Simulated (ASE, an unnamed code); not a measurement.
## CsAu (Pm-3m) (54 atoms): cheaper and dearer calculations compared

One fixed geometry of CsAu (Pm-3m) (54 atoms) is solved on a ladder of settings.

Calculated with the unnamed code; Kohn-Sham DFT, PBE, PAW (set soft_2, large core), plane waves.

## 1. The structure

The cell holds 54 atoms: 27 Cs and 27 Au. Its edges and angles: a = 12.774 Å, b = 12.774 Å, c = 12.774 Å, α = 90.0°, β = 90.0°, γ = 90.0°. It derives from CsAu (Pm-3m), repeated 3×3×3. CsAu, space group Pm-3m, structure from the Crystallography Open Database, 3 x 3 x 3 conventional cells; every coordinate displaced by a Gaussian of 0.01 Å.

Limits known from the start: The levels lack spin–orbit coupling, which is large for the heavy elements here.

## 2. Plane-wave single point

This run is the reference for what follows, at a cutoff of 420 eV.

The input, input.yaml:

```yaml
crystal:
  lattice:
    - [12.774, 0.0, 0.0]
    - [0.0, 12.774, 0.0]
    - [0.0, 0.0, 12.774]
  atoms:
    - { symbol: Cs, position: [0.16613, 0.16817, 0.16668] }
    - { symbol: Au, position: [0.99861, 0.99972, 8.0e-05] }
    - { symbol: Cs, position: [0.16702, 0.16751, 0.50114] }
    - { symbol: Au, position: [0.00073, 0.99935, 0.33366] }
    - { symbol: Cs, position: [0.16807, 0.16519, 0.83238] }
    - { symbol: Au, position: [0.99991, 1.0e-05, 0.66608] }
    - { symbol: Cs, position: [0.16766, 0.49899, 0.16631] }
    - { symbol: Au, position: [0.00112, 0.33401, 0.99986] }
    - { symbol: Cs, position: [0.16664, 0.50028, 0.49991] }
    - { symbol: Au, position: [0.0006, 0.33307, 0.33236] }
    - { symbol: Cs, position: [0.16554, 0.49993, 0.83213] }
    - { symbol: Au, position: [0.99927, 0.33426, 0.66631] }
    - { symbol: Cs, position: [0.16616, 0.83197, 0.16651] }
    - { symbol: Au, position: [0.00018, 0.66539, 0.99914] }
    - { symbol: Cs, position: [0.16766, 0.83209, 0.50006] }
    - { symbol: Au, position: [0.99962, 0.66658, 0.33337] }
    - { symbol: Cs, position: [0.16819, 0.83305, 0.833] }
    - { symbol: Au, position: [0.99927, 0.66555, 0.6666] }
    - { symbol: Cs, position: [0.50022, 0.16553, 0.16798] }
    - { symbol: Au, position: [0.33345, 0.99959, 0.00046] }
    - { symbol: Cs, position: [0.50043, 0.16594, 0.4995] }
    - { symbol: Au, position: [0.33246, 0.99983, 0.33318] }
    - { symbol: Cs, position: [0.49981, 0.16521, 0.83278] }
    - { symbol: Au, position: [0.33279, 0.99884, 0.66535] }
    - { symbol: Cs, position: [0.50133, 0.4994, 0.16587] }
    - { symbol: Au, position: [0.33213, 0.33317, 0.0001] }
    - { symbol: Cs, position: [0.49952, 0.50121, 0.49999] }
    - { symbol: Au, position: [0.3331, 0.33315, 0.33309] }
    - { symbol: Cs, position: [0.49927, 0.50044, 0.83365] }
    - { symbol: Au, position: [0.33311, 0.33217, 0.667] }
    - { symbol: Cs, position: [0.50027, 0.8335, 0.16552] }
    - { symbol: Au, position: [0.33275, 0.66869, 0.9997] }
    - { symbol: Cs, position: [0.49987, 0.83412, 0.50032] }
    - { symbol: Au, position: [0.33379, 0.66619, 0.33276] }
    - { symbol: Cs, position: [0.49995, 0.83247, 0.83378] }
    - { symbol: Au, position: [0.33395, 0.66736, 0.66691] }
    - { symbol: Cs, position: [0.83303, 0.1656, 0.16813] }
    - { symbol: Au, position: [0.66472, 0.001, 0.99985] }
    - { symbol: Cs, position: [0.8329, 0.16723, 0.49874] }
    - { symbol: Au, position: [0.66723, 0.99884, 0.33455] }
    - { symbol: Cs, position: [0.8338, 0.16623, 0.83391] }
    - { symbol: Au, position: [0.66649, 0.00069, 0.6653] }
    - { symbol: Cs, position: [0.83409, 0.49895, 0.16551] }
    - { symbol: Au, position: [0.66731, 0.33375, 0.00029] }
    - { symbol: Cs, position: [0.83358, 0.49947, 0.49978] }
    - { symbol: Au, position: [0.66608, 0.33411, 0.33324] }
    - { symbol: Cs, position: [0.83436, 0.49994, 0.83433] }
    - { symbol: Au, position: [0.66809, 0.33295, 0.66558] }
    - { symbol: Cs, position: [0.8333, 0.83292, 0.16696] }
    - { symbol: Au, position: [0.66616, 0.66641, 0.0006] }
    - { symbol: Cs, position: [0.83203, 0.83131, 0.49994] }
    - { symbol: Au, position: [0.66721, 0.66645, 0.33331] }
    - { symbol: Cs, position: [0.83348, 0.83327, 0.8338] }
    - { symbol: Au, position: [0.66557, 0.66641, 0.66733] }
kpoints:
  mp_grid: { grid: [2, 2, 2] }
hamiltonian:
  xc: pbe
  pseudopotentials: { kind: paw, core: large }
scf:
  occupations: { method: fermi_dirac, width: 0.1 }
output:
  forces: true
  stress: true
  populations: true
  dos:
    method: { smearing: { sigma: 0.15 } }
    de: 0.1
    projected: { site_lists: { Au: [Au], Cs: [Cs] } }
  eigenvalues: true
  write_density: true
  write_potential: true
  volumetric_format: npy
  elf: true
```

Started as:

```bash
dft run input.yaml --threads 32 --pin off --max-ram 143360MiB --backend cuda --events-out ev --progress --plain --runs-dir out
```

Numbers of over 12 decimals in the logs are rounded to 6 here.

What it wrote:

```text
Engine: dft, aarch64-unknown-linux-gnu
Pseudopotentials: kind: paw
Pseudopotential: Cs, paw, valence charge 9, recommended cutoff 420 eV (normal), Cs.paw
Pseudopotential: Au, paw, valence charge 11, recommended cutoff 420 eV (normal), Au.paw#standard-large-core
[... 5 lines on functional and potentials left out ...]
device memory: the entry about to start is reckoned to put 39.6 GiB on a device that reports 182.0 GiB free
GPU FFT provider: cuFFT
GPU libraries: cuBLAS 13.8.1, cuFFT 12.4.0, cuSOLVER 12.3.2
GPU matrix products: emulated (plane waves: as basis.precision tells), large ones in fixed point in workspaces of 1.00 GiB
Crystal: 54 atoms, lattice volume = 2084.398 Å³
Basis set: ecut = 420 eV, 40651 PW (Γ), exchange–correlation on 180×180×180 points (8 copies of the dense FFT grid, shifted against one another)
Bands: 324, of which v1, the nominal top of the filled ones, is band 270 counted from 1 (269 counted from 0)
Symmetry: 1 space group operations
Space group: P1 (ITA 1), of the structure as read, at distance tolerance 1.3e-4 Å
k-points: 8
[... 5 lines on functional and potentials left out ...]
Initial density: superposition of atomic densities (chi_scale 0.1, normalization cell, long waves kept (reshape's long-wave potential 0.00 eV rms))
Initial wavefunctions: pseudopotential atomic-orbital guess
GPU buffer pool allocated for 729000 grid points (all kernels)
GPU transforms: local potential and band sums: pruned to the plane-wave sphere, on 90×90×90
Functional: x = pbe(κ = 0.804, μ = 0.219515), c = pbe(β = 0.066725)
SCF iter   1: F=—  HF=-439400.772204 eV  |F-HF|=—  |Δ(HF+E_count)|=         —  Δρ=9.01e-2  dr2=3.05e2  ethr=3.10e-3  ⟨swp⟩=12.1  Hψ=13862  notcnv=0
preconditioner: auto → Resta (q_TF=auto, 2.178 Å⁻¹)  ε∞=9.4  [insulator: Δε(μ)=0.494 eV  Ē_g=6.173 eV  σ=0.100 eV  W_gap=0.79  n_scr=364 (ndim 8)  ℏωp=17.9 eV  f_vac=0.000  D(μ)=9.51/eV (n_scr^D=26)  ε∞_Penn≈9.4]
SCF iter   2: F=—  HF=-439352.260160 eV  |F-HF|=—  |Δ(HF+E_count)|=    4.85e1  Δρ=3.19e-2  dr2=4.70e1  ethr=3.10e-3  ⟨swp⟩=3.9  Hψ=5249  notcnv=0
SCF iter   3: F=—  HF=-439340.643142 eV  |F-HF|=—  |Δ(HF+E_count)|=    1.16e1  Δρ=8.45e-3  dr2=4.98e0  ethr=3.10e-3  ⟨swp⟩=3.6  Hψ=5090  notcnv=0  defer=33
SCF iter   4: F=—  HF=-439338.643548 eV  |F-HF|=—  |Δ(HF+E_count)|=    2.00e0  Δρ=3.00e-3  dr2=2.12e-1  ethr=9.22e-4  ⟨swp⟩=3.9  Hψ=5107  notcnv=0  defer=35
SCF iter   5: F=—  HF=-439338.626447 eV  |F-HF|=—  |Δ(HF+E_count)|=   1.71e-2  Δρ=5.36e-4  dr2=9.40e-3  ethr=3.92e-5  ⟨swp⟩=2.0  Hψ=4359  notcnv=0  defer=35
SCF iter   6: F=—  HF=-439338.630019 eV  |F-HF|=—  |Δ(HF+E_count)|=   3.57e-3  Δρ=1.74e-4  dr2=1.03e-3  ethr=1.74e-6  ⟨swp⟩=2.0  Hψ=4454  notcnv=0  defer=35
SCF iter   7: F=—  HF=-439338.630076 eV  |F-HF|=—  |Δ(HF+E_count)|=   5.69e-5  Δρ=4.85e-5  dr2=5.93e-5  ethr=1.91e-7  ⟨swp⟩=2.0  Hψ=4232  notcnv=0  defer=35
SCF iter   8: F=—  HF=-439338.630983 eV  |F-HF|=—  |Δ(HF+E_count)|=   9.07e-4  Δρ=1.05e-5  dr2=3.49e-6  ethr=1.10e-8  ⟨swp⟩=2.0  Hψ=4595  notcnv=0  defer=35
SCF iter   9: F=—  HF=-439338.630988 eV  |F-HF|=—  |Δ(HF+E_count)|=   5.22e-6  Δρ=2.06e-6  dr2=2.06e-7  ethr=6.46e-10  ⟨swp⟩=2.0  Hψ=4573  notcnv=0  defer=35
SCF iter  10: F=-439338.630988 eV  HF=-439338.630988 eV  |F-HF|=3.89e-8  |Δ(HF+E_count)|=   3.46e-8  Δρ=7.12e-7  dr2=5.64e-8  ethr=1.85e-11  ⟨swp⟩=20.6  Hψ=27073  notcnv=0
SCF 1 converged in 10 iterations: F = -439338.630988 eV  dr2 = 5.64e-8
  greatest PAW one-centre occupation: 0.927 electrons in one spin orbital (limit 2), on the Cs atom at site 46 (counted from 0), in its partial waves of l = 0
SCF converged after 10 iterations
Free energy (F): -439338.630988 eV
Harris-Foulkes:  -439338.630988 eV  (|F-HF|=3.89e-8)
Internal energy: -439338.626890 eV  (E = F + TS)
E sigma→0 (E₀):  -439338.628939 eV
Entropy (-TS):   -0.004098 eV (-0.076 meV/atom)
Fermi energy:    6.533332 eV
--- Per-component energies (eV) ---
  E_band       = 121.358308
  E_kinetic    = 13177.955692
  E_local      = -24613.748166  (includes V_loc(G=0)·N_el)
  E_nonlocal   = 6630.946322
  E_hartree    = 8001.865333
  E_xc         = -13073.447431
  E_vxc        = -7399.499761  (∫ρ·V_xc dr)
  E_paw        = -396048.423094  (= ΣΔE_a)
  E_vpaw       = -3678.041076  (= ΣTr[D̂ρ^β])
  E_aug_tail   = 0.007657  (compensation charges beyond the density's cutoff)
  E_ewald      = -33413.783203
  E_smearing   = -0.004098  (= −TS)
  E_closure    = 0.000000  (closes the sum)
  Σ components = -439338.630988   (vs F -439338.630988, Δ=0.00e0)
--- Forces (eV/Å), atoms counted from 1 ---
[... 54 lines of forces left out ...]
  max |Σ_I F_I| component: 1.49e-5 eV/Å
--- Stress (GPa, compression-positive) ---
        0.985988      -0.000227       0.000027
       -0.000227       0.986154      -0.000054
        0.000027      -0.000054       0.986476
  P = ⅓ Tr σ = 0.9862 GPa (9.862 kbar)
--- Band table (eV; the first three rows and the last of 8) ---
--- Löwdin populations: 54 sites ---
  site symbol       q [e]
[... 54 lines, one an atom, left out ...]
  spilling = 0.004641 (of n_electrons = 540.000000)
```

Wall time 4.6 s (1 × NVIDIA GB200 with 32 threads of Arm Neoverse V2, shared host); peak memory 2.9 GiB; 20 s of CPU time.

That memory is the host's; the program planned up to 39.6 GiB on the GPU. Forces of this run were stored rounded, and per-atom blocks of the log weren't kept.

The program notes that potentials were chosen by core size.

Numbers from this run:

* free energy: -439338.6310 eV
* free energy per atom: -8135.9006 eV/atom
* SCF cycles: 10
* pressure: 0.9862 GPa
* r.m.s. force component: 0.01415 eV/Å
* longest force: 0.04384 eV/Å
* Fermi energy: 6.533 eV
* gap (highest filled to lowest empty level): 0.9709 eV
* spilling of the projection: 0.004641

The r.m.s. force component of 0.014 eV/Å and the pressure of 0.99 GPa set the scale for the differences below.

## 3. Cutoff 200 eV

A lower cutoff means fewer plane waves; the question is what that does to the forces. It goes from 420 to 200 eV.

input.yaml: that of step 2 with these lines changed.

```diff
@@ -23,5 +23,3 @@
   eigenvalues: true
-  write_density: true
-  write_potential: true
-  volumetric_format: npy
-  elf: true
+basis:
+  ecutwfc: "200 eV"
```

What it wrote:

```text
Warning: basis.ecutwfc = 200 eV is below the records' recommended 420 eV, and the density's cutoff is lower with it unless basis.ecutrho_ratio is high enough to keep the records' density cutoff: compare with a run at a higher cutoff
[...]
GPU FFT provider: cuFFT
GPU libraries: cuBLAS 13.8.1, cuFFT 12.4.0, cuSOLVER 12.3.2
[...]
Crystal: 54 atoms, lattice volume = 2084.398 Å³
Basis set: ecut = 200 eV, 13301 PW (Γ), exchange–correlation on 120×120×120 points (8 copies of the dense FFT grid, shifted against one another)
Bands: 324, of which v1, the nominal top of the filled ones, is band 270 counted from 1 (269 counted from 0)
Symmetry: 1 space group operations
[...]
k-points: 8
[...]
GPU buffer pool allocated for 216000 grid points (all kernels)
[...]
SCF iter   1: F=—  HF=-439270.422137 eV  |F-HF|=—  |Δ(HF+E_count)|=         —  Δρ=1.31e-1  dr2=5.63e2  ethr=3.10e-3
[...]
SCF iter  11: F=-439163.614555 eV  HF=-439163.614555 eV  |F-HF|=1.63e-9  |Δ(HF+E_count)|=   2.18e-8  Δρ=5.19e-7  dr2=1.39e-8  ethr=1.85e-11
SCF 1 converged in 11 iterations: F = -439163.614555 eV  dr2 = 1.39e-8
[...]
SCF converged after 11 iterations
Free energy (F): -439163.614555 eV
[...]
Internal energy: -439163.611671 eV  (E = F + TS)
E sigma→0 (E₀):  -439163.613113 eV
Entropy (-TS):   -0.002883 eV (-0.053 meV/atom)
Fermi energy:    6.567014 eV
[...]
--- Forces (eV/Å), atoms counted from 1 ---
[... 54 lines of forces left out ...]
  max |Σ_I F_I| component: 3.50e-4 eV/Å
--- Stress (GPa, compression-positive) ---
        1.010962       0.000166      -0.000152
        0.000166       1.011253      -0.000081
       -0.000152      -0.000081       1.010132
  P = ⅓ Tr σ = 1.0108 GPa (10.108 kbar)
--- Band table (eV; the first three rows and the last of 8) ---
--- Löwdin populations: 54 sites ---
  site symbol       q [e]
[... 54 lines, one an atom, left out ...]
  spilling = 0.004202 (of n_electrons = 540.000000)
```

Elapsed: 2.4 s, on 1 × NVIDIA GB200 with 32 threads; peak memory 1.8 GiB.

That memory is the host's; the program planned up to 23 GiB on the GPU.

The program notes that the cutoff lies under the one recommended for these potentials.

Forces differ from the reference by 1.9 meV/Å r.m.s.; the energy by +3241 meV/atom, the pressure by +0.025 GPa and the gap by +0.085 eV. The setting is coarser than the default on purpose.

## 4. Functional HSE06 (small core, Γ alone)

HSE06 mixes in a quarter of exact exchange at short range, which counters self-interaction, at a higher cost. Besides, the potentials change from large to small cores and the k-mesh goes from 2×2×2 to 1×1×1.

This step: Kohn-Sham DFT, HSE06, PAW (set soft_2), plane waves (unnamed code).

input.yaml, the sections that differ from step 3:

```yaml
kpoints:
  mp_grid: { grid: [1, 1, 1] }
hamiltonian:
  xc: hse06
output:
  forces: true
  stress: true
  populations: intrinsic
  dos:
    method: { smearing: { sigma: 0.15 } }
    de: 0.1
    projected: { site_lists: { Au: [Au], Cs: [Cs] } }
  eigenvalues: true
# crystal, scf: as in step 3
# basis: removed
```

What it wrote:

```text
Warning: output.stress: scf.convergence.dr2_threshold = 1e-7 eV (the SCF's general default) is looser than the 1.6e-9 eV advised for a printed stress (1e-10 eV for each atom of the cell: 54, of which 16 are counted). What an SCF threshold leaves in a stress goes as its square root, and in the free energy as the threshold itself, and one threshold admits the most on a small cell: [...]
Warning: output.stress: scf.exx.energy_threshold = 1e-6 eV is looser than the 1.6e-7 eV advised for a stress under a hybrid functional (1e-8 eV for each atom of the cell: 54, of which 16 are counted). Every SCF of the exchange loop can meet its threshold on dr2 while the loop round them stops early: [...]
[...]
GPU FFT provider: cuFFT
GPU libraries: cuBLAS 13.8.1, cuFFT 12.4.0, cuSOLVER 12.3.2
[...]
Crystal: 54 atoms, lattice volume = 2084.398 Å³
Basis set: ecut = 420 eV, 40651 PW (Γ), exchange–correlation on 180×180×180 points (8 copies of the dense FFT grid, shifted against one another)
Bands: 454, of which v1, the nominal top of the filled ones, is band 378 counted from 1 (377 counted from 0)
Symmetry: 1 space group operations
[...]
k-points: 1
[...]
GPU buffer pool allocated for 729000 grid points (all kernels)
[...]
SCF iter   1: F=—  HF=-508160.722084 eV  |F-HF|=—  |Δ(HF+E_count)|=         —  Δρ=2.87e-3  dr2=2.24e-1  ethr=1.77e-3
[...]
SCF iter   3: F=-508160.730291 eV  HF=-508160.727470 eV  |F-HF|=2.82e-3  |Δ(HF+E_count)|=   7.91e-5  Δρ=2.76e-4  dr2=9.52e-4  ethr=2.03e-6
SCF 1 stopped early in 3 iterations: F = -508160.730291 eV  dr2 = 9.52e-4
[...]
GPU FFT provider: cuFFT
GPU libraries: cuBLAS 13.8.1, cuFFT 12.4.0, cuSOLVER 12.3.2
[...]
GPU buffer pool allocated for 729000 grid points (all kernels)
[...]
Exchange kernel: α = 0.2500, screened, ω = 0.2079 Å⁻¹, Wigner–Seitz truncation, v(0) = 997.1923 eV·Å³, q-mesh 1×1×1, nearest image of the exchange supercell L = 12.77 Å, pair-density grid 60×60×60, without the augmentation charges, whose exchange is taken in its separable form (sized by the pseudopotential files, [...]
Frozen-core exchange: fock
SCF iter   1: F=—  HF=-508370.375823 eV  |F-HF|=—  |Δ(HF+E_count)|=         —  Δρ=8.50e-3  dr2=2.46e0  ethr=1.26e-6
[...]
SCF iter   6: F=—  HF=-508369.803543 eV  |F-HF|=—  |Δ(HF+E_count)|=   2.11e-3  Δρ=7.03e-5  dr2=3.81e-4  ethr=4.55e-7
SCF iter   7: F=-508369.803476 eV  HF=-508369.803479 eV  |F-HF|=3.56e-6  |Δ(HF+E_count)|=   6.37e-5  Δρ=1.41e-5  dr2=1.91e-5  ethr=3.75e-8
SCF 2 stopped early in 7 iterations: F = -508369.803476 eV  dr2 = 1.91e-5
  Residual-converged pass: ⟨swp⟩=4.0  Hψ=1465  notcnv=0  max |occ|·‖R‖ = 5.4e-6 eV (tolerance 6.7e-6 eV)  dr2=1.92e-5  dr2_onsite=3.39e-7  max |Δocc| = 2.4e-14
[...]
hybrid outer 1: dexx = +1.566e-1 eV, tail = 4.67e-4 eV
GPU FFT provider: cuFFT
GPU libraries: cuBLAS 13.8.1, cuFFT 12.4.0, cuSOLVER 12.3.2
[...]
GPU buffer pool allocated for 729000 grid points (all kernels)
[...]
Frozen-core exchange: fock
SCF iter   1: F=—  HF=-508369.804935 eV  |F-HF|=—  |Δ(HF+E_count)|=         —  Δρ=9.67e-5  dr2=2.22e-4  ethr=3.09e-7
[...]
SCF iter   6: F=—  HF=-508369.804875 eV  |F-HF|=—  |Δ(HF+E_count)|=   9.11e-8  Δρ=6.68e-7  dr2=5.45e-8  ethr=1.05e-11 (applied; sched 3.39e-12)
SCF iter   7: F=-508369.804875 eV  HF=-508369.804875 eV  |F-HF|=5.53e-9  |Δ(HF+E_count)|=   9.26e-9  Δρ=2.78e-7  dr2=6.61e-9  ethr=1.08e-11 (applied; sched 3.39e-12)
SCF 3 converged in 7 iterations: F = -508369.804875 eV  dr2 = 6.61e-9
[...]
hybrid outer 2: dexx = +6.919e-6 eV, tail = 1.13e-7 eV, Δε = 2.99e-3 eV (about 5.08e-5 eV left of the loop's levels), ΔF = 2.81e-3 eV/Å (tail 1.13e-3)
GPU FFT provider: cuFFT
GPU libraries: cuBLAS 13.8.1, cuFFT 12.4.0, cuSOLVER 12.3.2
[...]
GPU buffer pool allocated for 729000 grid points (all kernels)
[...]
Frozen-core exchange: fock
SCF iter   1: F=—  HF=-508369.804876 eV  |F-HF|=—  |Δ(HF+E_count)|=         —  Δρ=9.40e-7  dr2=1.68e-8  ethr=7.46e-11
[...]
SCF iter   3: F=-508369.804876 eV  HF=-508369.804876 eV  |F-HF|=2.33e-10  |Δ(HF+E_count)|=   1.05e-9  Δρ=1.54e-7  dr2=5.74e-10  ethr=1.87e-11 (applied; sched 1.00e-12)
SCF 4 converged in 3 iterations: F = -508369.804876 eV  dr2 = 5.74e-10
[...]
hybrid SCF converged: 3 outer / 17 inner (+3 warm-up), last move |dexx| = 3.02e-9 eV, tail = 1.21e-9 eV
Stability not checked: this state was not tested for a lower state beside it, because the functional holds exact exchange (a hybrid, or Hartree-Fock), whose exchange loop this test does not read (fock_operator; see scf.lower_state_search)
Free energy (F): -508369.804876 eV
Frozen-core exchange: fock
[...]
Internal energy: -508369.804875 eV  (E = F + TS)
E sigma→0 (E₀):  -508369.804876 eV
Entropy (-TS):   -0.000001 eV (-0.000 meV/atom)
Fermi energy:    7.667703 eV
[...]
Σ components = -508369.804876   (vs F -508369.804876, Δ=0.00e0)
--- Forces (eV/Å), atoms counted from 1 ---
[... 54 lines of forces left out ...]
  max |Σ_I F_I| component: 8.59e-6 eV/Å
--- Stress (GPa, compression-positive) ---
        0.818928      -0.000210       0.000024
       -0.000210       0.819081      -0.000049
        0.000024      -0.000049       0.819535
  P = ⅓ Tr σ = 0.8192 GPa (8.192 kbar)
--- Band table (eV) ---
[... left out ...]
--- intrinsic populations: 54 sites ---
  site symbol       q [e]
[... 54 lines, one an atom, left out ...]
  spilling = 0.000000 (of n_electrons = 756.000000)
```

Elapsed: 23 s, on 1 × NVIDIA GB200 with 32 threads; peak memory 8.3 GiB; 5.7 min of CPU time.

That memory is the host's; the program planned up to 6.7 GiB on the GPU.

The program notes that the exchange threshold is loose for the stress and the SCF threshold is loose for the stress.

Keys that differ from the reference: hamiltonian.pseudopotentials.core removed, hamiltonian.pseudopotentials.kind removed, hamiltonian.xc = "hse06" and kpoints.mp_grid.grid = [1, 1, 1].

Forces differ from the reference by 1.5 meV/Å r.m.s.; the pressure by -0.17 GPa and the gap by +2.6 eV. It took 23 s and 20 cycles; the reference's time can't be set against it, since the two runs asked for unlike analyses. Against the run at Γ alone with the reference's functional, forces differ by 0.58 meV/Å r.m.s., and the gap by +0.42 eV.

Read from the output:

| Item | Value |
| --- | --- |
| free energy | -508369.8049 eV |
| free energy per atom | -9414.2556 eV/atom |
| SCF cycles | 20 |
| pressure | 0.8192 GPa |
| r.m.s. force component | 0.0155 eV/Å |
| longest force | 0.04649 eV/Å |
| Fermi energy | 7.668 eV |
| gap (highest filled to lowest empty level) | 3.585 eV |

States in the cell by windows of 0.5 eV, zero at the Fermi level; some projections on atomic orbitals stand beside the total:

| from (eV) | to (eV) | total | Au d | Au s |
| --- | --- | --- | --- | --- |
| -10 | -9.5 | 62.6 | 0.6 | 0.0 |
| -9.5 | -9 | 2.2 | 0.0 | 0.0 |
| -9 | -4.5 | 0.0 | 0.0 | 0.0 |
| -4.5 | -4 | 42.0 | 39.4 | 1.4 |
| -4 | -3.5 | 229.8 | 225.8 | 1.1 |
| -3.5 | -3 | 0.3 | 0.3 | 0.0 |
| -3 | -2.5 | 11.2 | 0.3 | 6.0 |
| -2.5 | -2 | 21.4 | 1.3 | 16.2 |
| -2 | -1.5 | 19.5 | 0.3 | 16.1 |
| -1.5 | 1.5 | 0.0 | 0.0 | 0.0 |
| 1.5 | 2 | 11.3 | 0.1 | 3.4 |
| 2 | 2.5 | 56.5 | 0.4 | 1.9 |
| 2.5 | 3 | 0.1 | 0.0 | 0.0 |

The curve was stored every 0.20 eV, coarse against its broadening of 0.15 eV, so these counts are rough.

The stored curve holds about 389 of the 756 electrons; the rest, give or take the few that broadening carries across the Fermi level, lie in deeper levels below its range.

Not all projections were asked for or kept, so they needn't add up to the total.

The levels nearest the highest filled one (over half full), pooled over k-points and spins:

| level less the highest filled one (eV) | occupation |
| --- | --- |
| -0.0227 | 2 |
| -0.0191 | 2 |
| -0.0154 | 2 |
| -0.012 | 2 |
| -0.0056 | 2 |
| 0 | 2 |
| 3.59 | 0 |
| 3.59 | 0 |
| 3.59 | 0 |
| 3.60 | 0 |
| 3.60 | 0 |
| 3.61 | 0 |

(Part 1 of 2 ends here.)

[Logs are printed without paths, hosts, clocks, repeated set-up lines and the standing remarks that a program may print on its own settings, such as how far it seeks lower states.]

[Hosts, paths, dates, database ids (printed as entryN), source tags and the programs' standing remarks are cut or masked in the printed files.]
